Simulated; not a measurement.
**Optical spectrum of ZnH2O2 (model structure), level by level**

Settings are changed, step by step, from a base run on ZnH2O2 (model structure). The structure is a model built here, which may or may not match a known phase.

Program: an electronic-structure code. Level of theory: DFT, PBE, plane-wave PAW, default files, scalar-relativistic, independent-particle optical response without local fields. Results are calculated unless marked as measured.

## (1) The structure

The cell holds 5 atoms: 1 Zn, 2 O and 2 H. Its edges and angles: a = 3.376 Å, b = 3.376 Å, c = 31.558 Å, α = 90.0°, β = 90.0°, γ = 59.1°. All Cd replaced by Zn in a single layer of CdH2O2. Vacuum lies along c. The height across the vacuum is the one that the program set for its solve, not the one typed.

## (2) Relaxation

Spectra hang on bond lengths, so the cell is first brought to its minimum.

This step: DFT, PBE, plane-wave PAW, default files, scalar-relativistic, relaxation.

File input.yaml:

```yaml
crystal:
  lattice:
    - [3.37562704, 0.0, 0.0]
    - [1.73204295, 2.89739283, 0.0]
    - [0.0, 0.0, 20.12061827]
  atoms:
    - { symbol: Zn, position: [0.31739198, 0.32824498, 0.5] }
    - { symbol: O, position: [0.0, 0.0, 0.55283719] }
    - { symbol: O, position: [0.64563695, 0.64563695, 0.44716281] }
    - { symbol: H, position: [0.09091684, 0.91059284, 0.59639944] }
    - { symbol: H, position: [0.73504411, 0.55472011, 0.40360056] }
  periodic: [true, true, false]
kpoints:
  mp_grid: { grid: [9, 9, 1] }
scf:
  occupations: { method: fermi_dirac, width: 0.05 }
hamiltonian:
  xc: pbe
  pseudopotentials: { kind: paw }
output:
  forces: true
  stress: true
relax:
  f_tol: 0.02
  max_steps: 50
  cell: {}
```

The run is started by

```sh
$ dft run input.yaml --threads 4 --pin off --max-ram 8192MiB --backend cpu --events-out ev --progress --plain --runs-dir out
```

Numbers of over 12 decimals in the logs are rounded to 6 here.

The program printed:

```text
[...]
cell:  # Å, volume = 286.5540 Å³
    - [3.237760, -0.024892, 0]
    - [1.639938, 2.791830, 0]
    - [0, 0, 31.558465]
  atoms:
    - { symbol: Zn, position: [0.357793, 0.287844, 0.318783] }
    - { symbol: O, position: [0.024472, -0.045488, 0.351349] }
    - { symbol: O, position: [0.691125, 0.621165, 0.286218] }
    - { symbol: H, position: [0.024527, 0.954564, 0.381994] }
    - { symbol: H, position: [0.691073, 0.621110, 0.255572] }
[key lines of the parts left out:]
SCF converged after 6 iterations
Free energy (F): -4486.219467 eV
Fermi energy:    -2.754017 eV
P = ½ c Tr σ = -0.0254 N/m
```

It took 14 s on 4 threads of Intel Xeon 6975P-C (Granite Rapids), shared host; peak memory 0.66 GiB; 50 s of CPU time.

With the open boundary the program solves in a cell lengthened to 31.6 Å along the normal; volumes below are of that cell.

Step by step:

```tsv
step	energy less that of the first step (eV)	largest force component (eV/Å)	volume (Å³)
1	0.0000	2.8441	308.66
2	-0.2237	0.4379	298.52
3	-0.2347	1.6526	286.46
4	-0.2854	0.3727	284.02
5	-0.2927	0.0488	288.53
6	-0.2936	0.0014	287.76
7*	-0.2822	0.0043	287.76
8	-0.2835	0.0001	286.55
9*	-0.2825	0.0003	286.55
```

Relaxation steps marked * repeat the geometry before them on a plane-wave basis chosen anew for their cell, so energy and pressure can jump there.

The run keeps the 2 symmetry operations that it works with, so distortions that break them were not tested.

```tsv
cell as run	before	after	change
a (Å)	3.376	3.238	-4.1 %
b (Å)	3.376	3.238	-4.1 %
γ (°)	59.13	60.01	+1.5 %
```

The atoms that moved most (Å, along periodic axes as changes of fractional coordinates times the final cell, across vacuum about the mean position):

```tsv
atom	dx	dy	dz	length
H5	-0.033	0.186	-0.055	0.197
H4	-0.143	0.124	0.055	0.197
O3	0.107	-0.069	0.035	0.133
O2	0.005	-0.128	-0.035	0.133
Zn1	0.065	-0.114	0.000	0.131
```

Final coordinates:

```xyz
5
Lattice="3.2378 -0.0249 0.0000 1.6399 2.7918 0.0000 0.0000 0.0000 31.5585" Properties=species:S:1:pos:R:3
Zn    1.6305    0.7947   10.0603
O     0.0046   -0.1276   11.0880
O     3.2564    1.7170    9.0326
H     1.6448    2.6644   12.0552
H     3.2561    1.7168    8.0655
```

The relaxation ends with a largest force component of 3.4e-4 eV/Å.

## (3) Spectrum

The spectrum is a sum over vertical transitions between filled and empty bands at the fixed density, so many empty bands are needed.

This step: DFT, PBE, plane-wave PAW, default files, scalar-relativistic, independent-particle optical response without local fields.

File input.yaml:

```yaml
crystal:
  lattice:
    - [3.2377604802, -0.0248922568, 0.0]
    - [1.6399375588, 2.7918304666, 0.0]
    - [0.0, 0.0, 18.99]
  atoms:
    - { symbol: Zn, position: [0.3577933323, 0.2878436197, 0.5] }
    - { symbol: O, position: [0.0244717126, -0.0454879053, 0.5541185915] }
    - { symbol: O, position: [0.6911248573, 0.6211652394, 0.4458814085] }
    - { symbol: H, position: [0.0245269761, 0.9545639503, 0.6050471794] }
    - { symbol: H, position: [0.6910730017, 0.6211099759, 0.3949528206] }
kpoints:
  mp_grid: { grid: [9, 9, 1] }
scf:
  occupations: { method: fixed }
hamiltonian:
  xc: pbe
  pseudopotentials: { kind: paw }
output:
  optics:
    e_range: [0, 15]
    de: 0.05
    sigma: 0.1
    nscf_kmesh: { grid: [15, 15, 1] }
    bands: { spectra_wanted_up_to: 15 }
```

The program printed:

```text
[...]
Crystal: 5 atoms, lattice volume = 172.431 Å³
Basis set: ecut = 420 eV, 3447 PW (Γ)
Bands: 18, of which v1, the nominal top of the filled ones, is band 13 counted from 1 (12 counted from 0)
[...]
k-points: 25 of 81
[...]
SCF 1 converged in 9 iterations: F = -4486.219474 eV  dr2 = 6.29e-12
[...]
SCF converged after 9 iterations
Free energy (F): -4486.219474 eV
[...]
Fermi energy:    -2.035763 eV
[...]
(head of the table of spectra)
# eps_inf(xx yy zz) = 1.622141 1.622169 1.559125
# eps_inf_bands = all
# eps_inf_summed_bands(xx yy zz) = 1.569630 1.569657 1.517155
# eps_inf_completed(xx yy zz) = 1.622141 1.622169 1.559125
# k_sum = mesh_cells
# eps2_relative_error = 0.0013
# eps_inf_relative_error = 0.0047
# f_sum_n_eff(xx yy zz) = 8.598854 8.598830 10.633754 of n_electrons = 26.000000
# f_sum_n_eff_momentum_only(xx yy zz) = 8.287165 8.286822 10.207848
# n_bands = 49
# n_bands_set_by = photon_energy
# valid_up_to_ev = 20.834481
# evaluated_top_ev = 42.950000
# all_electron_strengths = true
# band_completion = completed
# lanczos_steps = 9
# wanted_up_to_ev = 15.000000
# change_inside_cells = 0.0008 (estimated)
```

It took 11 s on 4 threads; peak memory 1.2 GiB; 42 s of CPU time.

Numbers from this step:

```
static polarisability along x                         : 0.9402 Å
onset (0.5 % absorbance, or the direct gap if higher) : 3.105 eV
strongest absorbance peak                             : 14.24 eV
peak absorbance                                       : 11.39 %
least direct gap on the mesh                          : 2.366 eV
bands summed                                          : 49
spectra valid up to                                   : 20.83 eV
program's estimate of the k-sum error in Im epsilon   : 0.13 %
electrons in the f-sum                                : 8.599
```

The absorbance of the free sheet, E ∥ x or y has structure finer than the step of the table below, so its rows give means over 0.5 eV, whole bins alone (the curve runs from 0 to 15 eV). Peaks (eV: height): 9.35: 6.49, 10.90: 6.25, 14.25: 11.4, 14.90: 10.1.

The absorbance of the free sheet, E ∥ x or y by photon energy; means over each step:

```tsv
photon energy (eV)	absorbance of the free sheet, E ∥ x or y (%)
2.0	6.6e-5
2.5	0.0822
3.0	0.410
3.5	1.89
4.0	1.57
4.5	1.19
5.0	1.31
5.5	1.49
6.0	1.71
6.5	2.49
7.0	2.97
7.5	3.10
8.0	3.54
8.5	5.03
9.0	5.92
9.5	5.96
10.0	5.61
10.5	5.20
11.0	5.84
11.5	5.32
12.0	4.89
12.5	6.10
13.0	6.25
13.5	7.26
14.0	8.66
14.5	8.95
```

## (4) Cutoff, 600 eV

The plane-wave cutoff bounds the basis of the wave functions.

Edit input.yaml of step 3 so:

```diff
@@ -18,2 +18,4 @@
   pseudopotentials: { kind: paw }
+basis:
+  ecutwfc: 600
 output:
```

The program printed:

```text
[...]
Crystal: 5 atoms, lattice volume = 172.431 Å³
Basis set: ecut = 600 eV, 5835 PW (Γ)
Bands: 18, of which v1, the nominal top of the filled ones, is band 13 counted from 1 (12 counted from 0)
[...]
k-points: 25 of 81
[...]
SCF 1 converged in 9 iterations: F = -4486.244403 eV  dr2 = 6.42e-12
[...]
SCF converged after 9 iterations
Free energy (F): -4486.244403 eV
[...]
Fermi energy:    -2.036922 eV
[...]
(head of the table of spectra)
# eps_inf(xx yy zz) = 1.621893 1.621913 1.559094
# eps_inf_bands = all
# eps_inf_summed_bands(xx yy zz) = 1.569371 1.569390 1.517121
# eps_inf_completed(xx yy zz) = 1.621893 1.621913 1.559094
# k_sum = mesh_cells
# eps2_relative_error = 0.0014
# eps_inf_relative_error = 0.0047
# f_sum_n_eff(xx yy zz) = 8.601474 8.601532 10.637138 of n_electrons = 26.000000
# f_sum_n_eff_momentum_only(xx yy zz) = 8.285863 8.285511 10.205289
# n_bands = 49
# n_bands_set_by = photon_energy
# valid_up_to_ev = 20.843901
# evaluated_top_ev = 42.950000
# all_electron_strengths = true
# band_completion = completed
# lanczos_steps = 11
# wanted_up_to_ev = 15.000000
# change_inside_cells = 0.0008 (estimated)
```

Elapsed: 20 s, on 4 threads; peak memory 1.5 GiB.

This step gave:

| Property | Result |
| --- | --- |
| static polarisability along x | 0.9398 Å |
| onset (0.5 % absorbance, or the direct gap if higher) | 3.108 eV |
| strongest absorbance peak | 14.25 eV |
| peak absorbance | 11.38 % |
| least direct gap on the mesh | 2.369 eV |
| spectra valid up to | 20.84 eV |
| program's estimate of the k-sum error in Im epsilon | 0.14 % |
| electrons in the f-sum | 8.601 |

The absorbance of the free sheet has structure finer than the step of the table below, so its rows give means over 0.5 eV, whole bins alone (the curve runs from 0 to 15 eV). Peaks (eV: height): base run 9.35: 6.49, 10.90: 6.25, 14.25: 11.4, 14.90: 10.1; cutoff, 600 eV 9.30: 6.50, 10.90: 6.26, 14.25: 11.4, 14.90: 10.1.

The runs together. Table of absorbance of the free sheet by photon energy; means over each step:

```tsv
photon energy (eV)	base run (%)	cutoff, 600 eV (%)
2.0	6.6e-5	6.0e-5
2.5	0.0822	0.0811
3.0	0.410	0.406
3.5	1.89	1.89
4.0	1.57	1.57
4.5	1.19	1.19
5.0	1.31	1.31
5.5	1.49	1.49
6.0	1.71	1.70
6.5	2.49	2.50
7.0	2.97	2.96
7.5	3.10	3.11
8.0	3.54	3.53
8.5	5.03	5.02
9.0	5.92	5.92
9.5	5.96	5.97
10.0	5.61	5.61
10.5	5.20	5.20
11.0	5.84	5.85
11.5	5.32	5.32
12.0	4.89	4.89
12.5	6.10	6.09
13.0	6.25	6.24
13.5	7.26	7.26
14.0	8.66	8.65
14.5	8.95	8.97
```

The static polarisability stays at 0.940 Å, the least direct gap stays at 2.37 eV and the onset stays at 3.11 eV, at 1.7 times the base run's time.

## (5) Functional PBEsol

Another local or semilocal functional on the same cell shows how much of the result is the choice of functional.

This step: DFT, PBEsol, plane-wave PAW, default files, scalar-relativistic, independent-particle optical response without local fields.

Edit input.yaml of step 4 so:

```diff
@@ -16,6 +16,4 @@
 hamiltonian:
-  xc: pbe
+  xc: pbesol
   pseudopotentials: { kind: paw }
-basis:
-  ecutwfc: 600
 output:
```

The program printed:

```text
[...]
Crystal: 5 atoms, lattice volume = 172.431 Å³
Basis set: ecut = 420 eV, 3447 PW (Γ)
Bands: 18, of which v1, the nominal top of the filled ones, is band 13 counted from 1 (12 counted from 0)
[...]
k-points: 25 of 81
[...]
SCF 1 converged in 10 iterations: F = -4434.438883 eV  dr2 = 1.39e-13
[...]
SCF converged after 10 iterations
Free energy (F): -4434.438883 eV
[...]
Fermi energy:    -2.045470 eV
[...]
(head of the table of spectra)
# eps_inf(xx yy zz) = 1.637459 1.637490 1.561278
# eps_inf_bands = all
# eps_inf_summed_bands(xx yy zz) = 1.585247 1.585277 1.519509
# eps_inf_completed(xx yy zz) = 1.637459 1.637490 1.561278
# k_sum = mesh_cells
# eps2_relative_error = 0.0013
# eps_inf_relative_error = 0.0047
# f_sum_n_eff(xx yy zz) = 8.688433 8.688363 10.697182 of n_electrons = 26.000000
# f_sum_n_eff_momentum_only(xx yy zz) = 8.385248 8.384861 10.267673
# n_bands = 49
# n_bands_set_by = photon_energy
# valid_up_to_ev = 20.829877
# evaluated_top_ev = 42.850000
# all_electron_strengths = true
# band_completion = completed
# lanczos_steps = 9
# wanted_up_to_ev = 15.000000
# change_inside_cells = 0.0008 (estimated)
```

Elapsed: 11 s, on 4 threads; peak memory 1.2 GiB.

This step gave:

* static polarisability along x: 0.9633 Å
* onset (0.5 % absorbance, or the direct gap if higher): 3.163 eV
* strongest absorbance peak: 14.19 eV
* peak absorbance: 11.36 %
* least direct gap on the mesh: 2.394 eV
* spectra valid up to: 20.83 eV
* program's estimate of the k-sum error in Im epsilon: 0.13 %
* electrons in the f-sum: 8.688

The absorbance of the free sheet has structure finer than the step of the table below, so its rows give means over 0.5 eV, whole bins alone (the curve runs from 0 to 15 eV). Peaks (eV: height): base run 9.35: 6.49, 10.90: 6.25, 14.25: 11.4, 14.90: 10.1; functional PBEsol 10.85: 6.36, 14.20: 11.3, 14.75: 9.33.

The runs together. Absorbance of the free sheet against photon energy; means over each step:

```tsv
photon energy (eV)	base run (%)	functional PBEsol (%)
2.0	6.6e-5	2.3e-5
2.5	0.0822	0.0727
3.0	0.410	0.337
3.5	1.89	1.92
4.0	1.57	1.72
4.5	1.19	1.32
5.0	1.31	1.46
5.5	1.49	1.61
6.0	1.71	1.80
6.5	2.49	2.64
7.0	2.97	3.24
7.5	3.10	3.14
8.0	3.54	3.66
8.5	5.03	5.34
9.0	5.92	6.09
9.5	5.96	5.90
10.0	5.61	5.57
10.5	5.20	5.33
11.0	5.84	5.88
11.5	5.32	5.22
12.0	4.89	5.16
12.5	6.10	6.32
13.0	6.25	6.64
13.5	7.26	7.42
14.0	8.66	9.50
14.5	8.95	8.81
```

The static polarisability goes from 0.940 to 0.963 Å, the least direct gap goes from 2.37 to 2.39 eV and the onset goes from 3.11 to 3.16 eV, at about the same cost.

## (6) The ladder

Times are for 4 threads of Intel Xeon 6975P-C (Granite Rapids), shared host. Results by setting:

```tsv
no.	run	static polarisability along x (Å)	onset (0.5 % absorbance, or the direct gap if higher) (eV)	least direct gap on the mesh (eV)	time	memory (GiB)
1	spectrum	0.9402	3.105	2.366	11 s	1.2
2	cutoff, 600 eV	0.9398	3.108	2.369	20 s	1.5
3	functional PBEsol	0.9633	3.163	2.394	11 s	1.2
```

## (7) Summary of results

- static polarisability along x: 0.940 Å
- onset (0.5 % absorbance, or the direct gap if higher): 3.11 eV
- strongest absorbance peak: 14.2 eV
- peak absorbance: 11.4 %

The static polarisability moves most in “functional PBEsol” (+2 %). It changes by under 1 % in “cutoff, 600 eV”. The absorbance passes 0.5 % only at 3.11 eV, 0.74 eV above the least direct gap: the lowest transitions are weak or forbidden for this polarisation, or few states take part. Across the runs of step 6 the static polarisability along x runs from 0.940 Å (cutoff, 600 eV) to 0.963 Å (functional PBEsol), while the wall time spans a factor of 1.7. Excitons and phonon-assisted transitions are missing, and so are local fields; PBE gaps are as a rule too small, which pulls the onset down and the polarisability up. In the base run ε includes the program's bounded estimate of what the bands above those summed add. In the base run the cell is 19.0 Å high, and the in-plane polarisability is (ε − 1) times that height over 4π; a run in another cell uses its own height.

[Logs are printed without paths, hosts, clocks, repeated set-up lines and the standing remarks that a program may print on its own settings, such as how far it seeks lower states.]

[Hosts, paths, dates, database ids (printed as entryN), source tags and the programs' standing remarks are cut or masked in the printed files.]
